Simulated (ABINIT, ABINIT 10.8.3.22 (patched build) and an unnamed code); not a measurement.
## Ca2Pb (Fm-3m): Bethe-Salpeter spectra with ABINIT

Aim: the absorption spectrum of Ca2Pb (Fm-3m) with electron-hole interaction, and what each part of the kernel does.

Main program and level: ABINIT 10.8.3.22 (patched build) and the unnamed code; LDA and many-body steps on it, plane waves.

### Step 1. Starting point

Symmetry: Fm-3m, No. 225, cubic system. The conventional cell has a = 7.603 Å, b = 7.603 Å, c = 7.603 Å, α = 90.00°, β = 90.00°, γ = 90.00°. Ca has 4 Pb at 3.29 Å nearest. Pb has 8 Ca at 3.29 Å nearest. Farther neighbours are not listed.

Coordinates:

```cif
data_structure
_symmetry_space_group_name_H-M 'P 1'
_symmetry_Int_Tables_number 1
_cell_length_a 5.3762
_cell_length_b 5.3762
_cell_length_c 5.3762
_cell_angle_alpha 60.000
_cell_angle_beta 60.000
_cell_angle_gamma 60.000
_cell_volume 109.88
loop_
_atom_site_label
_atom_site_type_symbol
_atom_site_fract_x
_atom_site_fract_y
_atom_site_fract_z
_atom_site_occupancy
Ca1 Ca 0.75000 0.75000 0.75000 1
Ca2 Ca 0.25000 0.25000 0.25000 1
Pb3 Pb 0.00000 0.00000 0.00000 1
```

The cell and positions are those that the Materials Project relaxed with its own functionals (PBE, PBE+U or r2SCAN), kept fixed. Spin-orbit coupling is left out unless a step names it.

### Step 2. Empty states on the mesh, 2×2×2 mesh, 76 bands

This step: ABINIT 10.8.3.22 (patched build); DFT, LDA, plane waves, norm-conserving pseudopotentials.

The sums over transitions need many empty states on a uniform mesh; this step solves for them.

Contents of run.abi:

```
acell 3*1.0 Angstrom
rprim 
  0.000000000000 3.801573480000 3.801573480000
  3.801573480000 0.000000000000 3.801573480000
  3.801573480000 3.801573480000 0.000000000000
ntypat 2
znucl 20 82
natom 3
typat 1 1 2
xred 
  0.750000000000 0.750000000000 0.750000000000
  0.250000000000 0.250000000000 0.250000000000
  0.000000000000 0.000000000000 0.000000000000
pp_dirpath "pseudos"
pseudos "Ca.upf, Pb.upf"
ecut 30
ngkpt 2 2 2
nshiftk 1
shiftk 0 0 0
kptopt 1
chksymbreak 0
iscf -2
irdden 1
istwfk *1
nband 76
nbdbuf 6
tolwfr 1e-09
nstep 60
prtvol 0
indata_prefix "in"
outdata_prefix "out"
tmpdata_prefix "tmp"
```

The run is started by

```sh
$ abinit run.abi > log
```

Numbers of over 12 decimals in the logs are rounded to 6 here.

The log of the run:

```text
.Version 10.8.3.22 of ABINIT. v10.8.2 released Aug 2026.

 Symmetries : space group Fm -3 m (#225); Bravais cF (face-center cubic)
[... echo of the input left out ...]
== DATASET  1 ==================================================================
-   mpi_nproc: 1, omp_nthreads: -1 (-1 if OMP is not activated)

--- !DatasetInfo
iteration_state: {dtset: 1, }
dimensions: {natom: 3, nkpt: 3, mband: 76, nsppol: 1, nspinor: 1, nspden: 1, mpw: 5817, }
cutoff_energies: {ecut:  30.0, pawecutdg:  -1.0, }
[...]
0.94839    0.94839    0.94839    0.95890    0.95890    0.95890    0.98757    1.00946
   1.05136    1.05136    1.07063    1.07063    1.07063    1.15789    1.15789    1.15789
   1.16922    1.16922    1.16927    1.19428
 prteigrs : prtvol=0 or 1, do not print more k-points.

== END DATASET(S) ==============================================================
================================================================================

 -outvars: echo values of variables after computation  --------
            nband          76
             nkpt           3
          spgroup         225
 [... the other variables as echoed above ...]

 Calculation completed.
```

Elapsed: 44 s, on 1 MPI rank of Arm Neoverse V1, shared host; peak memory 0.09 GiB.

Numbers from this step:

- gap: 0.6721 eV
- k of the valence top: 0.5, 0, 0
- k of the conduction bottom: 0.5, 0.5, 0
- least direct gap: 0.7222 eV
- k points computed: 3
- lowest point of the top converged band, above the valence top: 28.24 eV

On this mesh the gap is 0.672 eV.

The density comes from a self-consistent run that is not shown.

### Step 3. Screening, 2×2×2 mesh, 70 bands, screening to 98 eV

The RPA dielectric matrix is built and inverted for each q.

This step: RPA screening on LDA, plane waves, norm-conserving pseudopotentials.

run.abi: that of step 2 with these lines changed.

```diff
@@ -21,10 +21,11 @@
 chksymbreak 0
-iscf -2
-irdden 1
 istwfk *1
-nband 76
-nbdbuf 6
-tolwfr 1e-09
-nstep 60
-prtvol 0
+occopt 1
+irdwfk 1
+optdriver 3
+nband 70
+ecuteps 3.6
+inclvkb 2
+awtr 1
+symchi 1
 indata_prefix "in"
```

The run is started by

```sh
$ abinit run.abi > log
```

The log of the run:

```text
.Version 10.8.3.22 of ABINIT. v10.8.2 released Aug 2026.

 Symmetries : space group Fm -3 m (#225); Bravais cF (face-center cubic)
[... echo of the input left out ...]
== DATASET  1 ==================================================================
-   mpi_nproc: 1, omp_nthreads: -1 (-1 if OMP is not activated)

--- !DatasetInfo
iteration_state: {dtset: 1, }
dimensions: {natom: 3, nkpt: 3, mband: 70, nsppol: 1, nspinor: 1, nspden: 1, mpw: 5817, }
cutoff_energies: {ecut:  30.0, pawecutdg:  -1.0, }
[...]
--------------------------------------------------------------------------------
[... chi0 elements left out ...]
 For q-point:  0.000010 0.000020 0.000030
  dielectric constant =  56.8082
  dielectric constant without local fields =  74.3294

  Average fulfillment of the sum rule on Im[epsilon] for q-point    1 :     49.89  [%]
[... wings left out ...]
  q-point number  2        q = ( 0.500000, 0.000000, 0.000000) [r.l.u.]
--------------------------------------------------------------------------------
[... chi0 elements left out ...]
  Average fulfillment of the sum rule on Im[epsilon] for q-point    2 :     58.40  [%]

 [... 1 further q-points ...]
```

The job ended after 16 s (1 MPI rank; peak memory 0.27 GiB).

Numbers from this step:

```
ε∞ with local fields, on this mesh, along the program's q direction : 56.81
the same without local fields                                       : 74.33
plasma frequency                                                    : 20.66 eV
plane waves in the screening matrix                                 : 259
```

Local fields lower ε∞ by 24 %. On a Γ-centred mesh this coarse the value itself is usually too large, while a short band sum pulls it down.

### Step 4. Self-energy, 2×2×2 mesh, 70 bands, screening to 98 eV

The self-energy is evaluated for the states that the input lists, and the levels follow from it, in one-shot runs by the linearised quasiparticle equation.

This step: G0W0 on LDA, plane waves, norm-conserving pseudopotentials.

run.abi: that of step 3 with these lines changed.

```diff
@@ -24,8 +24,19 @@
 irdwfk 1
-optdriver 3
+optdriver 4
 nband 70
+gwcalctyp 0
+ecutsigx 30
+symsigma 1
+nkptgw 3
+kptgw 
+  0.5000000000 0.0000000000 0.0000000000
+  0.5000000000 0.5000000000 0.0000000000
+  0.0000000000 0.0000000000 0.0000000000
+bdgw 
+  16 20
+  16 19
+  15 20
 ecuteps 3.6
-inclvkb 2
-awtr 1
-symchi 1
+irdscr 1
+ppmodel 1
 indata_prefix "in"
```

The run is started by

```sh
$ abinit run.abi > log
```

The log of the run:

```text
.Version 10.8.3.22 of ABINIT. v10.8.2 released Aug 2026.

 Symmetries : space group Fm -3 m (#225); Bravais cF (face-center cubic)
[... echo of the input left out ...]
== DATASET  1 ==================================================================
-   mpi_nproc: 1, omp_nthreads: -1 (-1 if OMP is not activated)

--- !DatasetInfo
iteration_state: {dtset: 1, }
dimensions: {natom: 3, nkpt: 3, mband: 70, nsppol: 1, nspinor: 1, nspden: 1, mpw: 5817, }
cutoff_energies: {ecut:  30.0, pawecutdg:  -1.0, }
[...]
Minimum direct gap =   1.4597 [eV], located at k-point      :   0.0000  0.0000  0.0000
   Fundamental gap    =   1.1738 [eV], Top of valence bands at :   0.5000  0.0000  0.0000
                                       Bottom of conduction at :   0.5000  0.5000  0.0000

== END DATASET(S) ==============================================================
================================================================================

 -outvars: echo values of variables after computation  --------
           etotal      0.0000000000E+00
            nband          70
             nkpt           3
          spgroup         225
 [... the other variables as echoed above ...]

 Calculation completed.
```

Run time: 18 s. Hardware: 1 MPI rank; peak memory 0.3 GiB.

Numbers from this step:

- G0W0 gap on the points computed: 1.174 eV
- starting gap on the mesh: 0.6721 eV
- k of the valence top: 0.5, 0, 0
- k of the conduction bottom: 0.5, 0.5, 0
- least direct G0W0 gap on the computed points: 1.46 eV

The gap on the mesh goes from 0.67 eV to 1.17 eV, a correction of +0.50 eV.

The gap opens by 0.502 eV; the next steps shift the empty bands rigidly by 0.502 eV. The least direct G0W0 gap is 1.460 eV, so this shift leaves the direct transitions −0.24 eV off.

### Step 5. Excitons

Optical absorption needs the electron-hole interaction, solved here in a basis of vertical transitions on the mesh.

This step: Bethe-Salpeter equation on LDA with a scissors shift, plane waves, norm-conserving pseudopotentials.

run.abi: that of step 4 with these lines changed.

```diff
@@ -24,19 +24,17 @@
 irdwfk 1
-optdriver 4
-nband 70
-gwcalctyp 0
-ecutsigx 30
-symsigma 1
-nkptgw 3
-kptgw 
-  0.5000000000 0.0000000000 0.0000000000
-  0.5000000000 0.5000000000 0.0000000000
-  0.0000000000 0.0000000000 0.0000000000
-bdgw 
-  16 20
-  16 19
-  15 20
+optdriver 99
+bs_calctype 1
+mbpt_sciss 0.502 eV
+bs_loband 15
+nband 31
+bs_exchange_term 1
+bs_coulomb_term 11
+bs_coupling 0
+bs_algorithm 1
+bs_freq_mesh 0 7 0.05 eV
+zcut 0.15 eV
 ecuteps 3.6
+ecutwfn 15
+inclvkb 2
 irdscr 1
-ppmodel 1
 indata_prefix "in"
```

The run is started by

```sh
$ abinit run.abi > log
```

The log of the run:

```text
.Version 10.8.3.22 of ABINIT. v10.8.2 released Aug 2026.

 Symmetries : space group Fm -3 m (#225); Bravais cF (face-center cubic)
[... echo of the input left out ...]
== DATASET  1 ==================================================================
-   mpi_nproc: 1, omp_nthreads: -1 (-1 if OMP is not activated)

--- !DatasetInfo
iteration_state: {dtset: 1, }
dimensions: {natom: 3, nkpt: 3, mband: 31, nsppol: 1, nspinor: 1, nspden: 1, mpw: 2085, }
cutoff_energies: {ecut:  15.0, pawecutdg:  -1.0, }
electrons: {nelect:   3.40000000E+01, charge:   0.00000000E+00, occopt:   1.00000000E+00, tsmear:   1.00000000E-02, }

 Exciton: Calculation of dielectric properties by solving the Bethe-Salpeter equation
 in frequency domain and reciprocal space on a transitions basis set.
 Based on a program developed by L. Reining, V. Olevano, F. Sottile,
 S. Albrecht, and G. Onida. Incorporated in ABINIT by M. Giantomassi.

.Using double precision arithmetic ; gwpc =  8

[... cell and pseudopotentials left out ...]
--------------------------------------------------------------------------------

 ==== K-mesh for the wavefunctions ====
 Number of points in the irreducible wedge :     3
[... list of points left out ...]
 Together with 48 symmetry operations and time-reversal symmetry
 yields     8 points in the full Brillouin Zone.

 ==== Q-mesh for the screening function ====
 Number of points in the irreducible wedge :     3
[... list of points left out ...]
 Together with 48 symmetry operations and time-reversal symmetry
 yields     8 points in the full Brillouin Zone.

 vcoul_init : cutoff-mode = AUXILIARY_FUNCTION
 q-points for optical limit:   1
     1)      0.000010    0.000020    0.000030
 setmesh: FFT mesh size selected  =    27x   27x   27
          total number of points  =        19683

 ==== Fundamental parameters for the solution of the Bethe-Salpeter equation: ====
 Algorithm: Direct diagonalization.
 Dimension of the v, W matrices,  npweps  = 259
 Cutoff for the wavefunctions,    npwwfn  = 2085
 Number of k-points in the IBZ,   nkibz   = 3
 Highest empty band included,     nband   = 31
 === Spin UP ===
 Number of resonant transitions          336
 Lowest occupied state                   15
 Highest occupied state                  17
 Lowest unoccupied state                 18
 Highest unoccupied state                31
 Minimum frequency [eV]           Emin    =   0.00
 Maximum frequency [eV]           Emax    =   7.00
 Frequency step [eV]              dE      =   0.05
 Lorentzian broadening [eV]       eta     =   0.15
 RPA L0 with KS energies and KS wavefunctions
 Scissors operator energy [eV] =          0.50
 Local fields effects (v term) included
 Excitonic effects (W term) included
 Full W_GG' included
 W is read from an external SCR file
 Resonant-only calculation (Hermitian case)

 Calculating epsilon_Macro(q-->0,w), along the following directions:
 q = (  1.320237  0.000000  0.000000) [r.l.u.]
 q = (  0.000000  1.320237  0.000000) [r.l.u.]
 q = (  0.000000  0.000000  1.320237) [r.l.u.]
 q = ( -0.000000  1.143358  1.143358) [r.l.u.]
 q = (  1.143358  0.000000  1.143358) [r.l.u.]
 q = (  1.143358  1.143358  0.000000) [r.l.u.]
 Number of electrons calculated from density =   33.9784; Expected =   34.0000
 average of density, n =  0.045823
 r_s =    1.7336
 omega_plasma =   20.6490 [eV]

. Writing resonant excitonic Hamiltonian on file out_BSR; file size=   0.00 [Gb].
 Direct diagonalization of the resonant excitonic Hamiltonian, Matrix size= 336
. Using LAPACK sequential version.
 Excitonic eigenvalues in eV up to n=   32
   1.18134   1.20206   1.20208   1.25028   1.25031   1.25991   1.58442   1.58443
   1.58630   1.96164   1.97918   1.97924   2.03497   2.04235   2.04237   2.38035
   2.38036   2.38864   2.49332   2.50013   2.50015   2.55085   2.55086   2.55225
   2.55557   2.55863   2.57178   2.57188   2.58045   2.71552   2.71558   2.71689

 First excitonic eigenvalue=    1.18 [eV]
 Last  excitonic eigenvalue=   11.41 [eV]

 GW  direct gap       1.22  0.00 [eV]
 EXC direct gap       1.18  0.00 [eV]
 EXC binding energy   0.04  0.00 [eV]

 Excitonic eigenvalues up to the GW energy gap [eV]
  1 (  1.18  0.00)
  2 (  1.20  0.00)
  3 (  1.20  0.00)

 Macroscopic dielectric function:
 omega [eV] <KS_RPA_nlf>  <GW_RPA_nlf>  <BSE>
   0.0000  71.8644   0.0000  50.3972   0.0000  51.7592   0.0000
   0.0500  72.0208   1.0860  50.4430   0.2885  51.8086   0.3110
   0.1000  72.4946   2.2170  50.5811   0.5812  51.9576   0.6265
   0.1500  73.2997   3.4431  50.8134   0.8827  52.2080   0.9514
   0.2000  74.4592   4.8258  51.1431   1.1977  52.5635   1.2909
   0.2500  76.0065   6.4462  51.5748   1.5318  53.0289   1.6507
   0.3000  77.9835   8.4182  52.1147   1.8910  53.6111   2.0375
   0.3500  80.4367  10.9102  52.7711   2.2831  54.3188   2.4592
   0.4000  83.4017  14.1794  53.5540   2.7171  55.1629   2.9255
   0.4500  86.8591  18.6293  54.4764   3.2046  56.1572   3.4483

 Writing KS-RPA macroscopic dielectric function without local fields to file: out_RPA_NLF_MDF
 Writing GW-RPA macroscopic dielectric function without local fields to file: out_GW_NLF_MDF
 Writing EXC Macroscopic dielectric function to file: out_EXC_MDF

== END DATASET(S) ==============================================================
================================================================================

 -outvars: echo values of variables after computation  --------
           etotal      0.0000000000E+00
            nband          31
             nkpt           3
          spgroup         225
 [... the other variables as echoed above ...]

 Calculation completed.
```

Wall time 20 s (1 MPI rank); peak memory 0.1 GiB.

This step gave:

```
direct gap of the transition levels                            : 1.224 eV
transitions in the window                                      : 336
first strong exciton (over a fiftieth of the strongest listed) : 1.202 eV
lowest state                                                   : 1.181 eV
binding of the lowest state below the direct gap               : 0.04273 eV
Coulomb term of one mesh cell                                  : 0.07515 eV
```

The binding is 0.57 times the screened Coulomb term of one mesh cell (0.08 eV), so it is not shown settled.

The lowest state lies at 1.181 eV, 0.043 eV under the direct gap.

Lines within 3 meV are set at the lowest of them, and the highest group, which the list may cut short, is left out. Lines of the exciton spectrum (strongest = 100):

```
position (eV)  lines merged  oscillator strength, relative
        1.181             1                            0.0
        1.202             2                            1.9
        1.250             2                             55
        1.260             1                             34
        1.584             3                            100
        1.962             1                            0.0
        1.979             2                            2.0
        2.035             1                             20
        2.042             2                             31
```

The ε₂ has structure finer than the step of the table below, so its rows give means over 0.25 eV, whole bins alone (the curve runs from 0 to 6.95 eV). Peaks (eV: height): BSE 1.250: 94.4, 1.600: 104, 2.050: 58.9, 2.550: 47.5; no electron-hole interaction 1.250: 78.5, 1.600: 89.6, 2.050: 65.6, 2.600: 74.4; Kohn-Sham, no shift 0.750: 77.3, 1.100: 89.0, 1.550: 65.0, 2.100: 74.0.

Mean over the three Cartesian directions of q; broadening 0.15 eV; transition window only. Limits: finite bands, cutoff and mesh; exchange with frozen shells missing; no spin-orbit coupling; coarse k mesh; exciton not shown settled in the k mesh. Table of ε₂ by photon energy; means over each step:

```
photon energy (eV)   BSE  no electron-hole interaction  Kohn-Sham, no shift
              0.25  1.69                          1.56                 6.91
              0.50  4.16                          3.87                 28.2
              0.75  9.58                          9.05                 67.9
              1.00  29.8                          29.3                 71.6
              1.25  82.0                          68.8                 60.1
              1.50  90.2                          72.1                 58.0
              1.75  62.8                          60.9                 37.3
              2.00  53.0                          58.4                 58.3
              2.25  33.0                          37.7                 45.1
              2.50  40.3                          58.3                 17.0
              2.75  25.4                          45.7                 11.1
              3.00  12.2                          17.3                 6.05
              3.25  13.3                          11.3                 8.18
              3.50  7.60                          6.18                 11.5
              3.75  9.80                          8.24                 9.30
              4.00  13.8                          11.6                 7.04
              4.25  8.95                          9.39                 4.90
              4.50  7.48                          7.12                 5.57
              4.75  6.75                          4.97                 5.77
              5.00  7.95                          5.60                 4.70
              5.25  5.44                          5.84                 6.51
              5.50  4.65                          4.74                 3.56
              5.75  6.11                          6.54                 1.87
              6.00  3.64                          3.62                 2.52
              6.25  2.37                          1.91                 3.69
              6.50  3.02                          2.53                 2.05
              6.75  4.50                          3.72                 2.17
```

[end of part 1 of 3]

[Paths, hosts, dates, memory and timing lines, banners, echoed tables and standing remarks are left out of the program output.]

[Logs are printed without paths, hosts, clocks, repeated set-up lines and the standing remarks that a program may print on its own settings, such as how far it seeks lower states.]

[Runs of the session that timed out or met a known fault of the program may be left out.]

[Hosts, paths, dates, database ids (printed as entryN), source tags and the programs' standing remarks are cut or masked in the printed files.]

[G0W0 gaps are taken among the corrected bands and points alone; a level outside them can change the order at an edge.]

[Where the unnamed code stands beside ABINIT at settings called matched, ABINIT's density can come from a denser mesh and the files from another edition; pairs whose starting gaps differed by over 0.03 eV were left out, so agreement reads better than it is.]
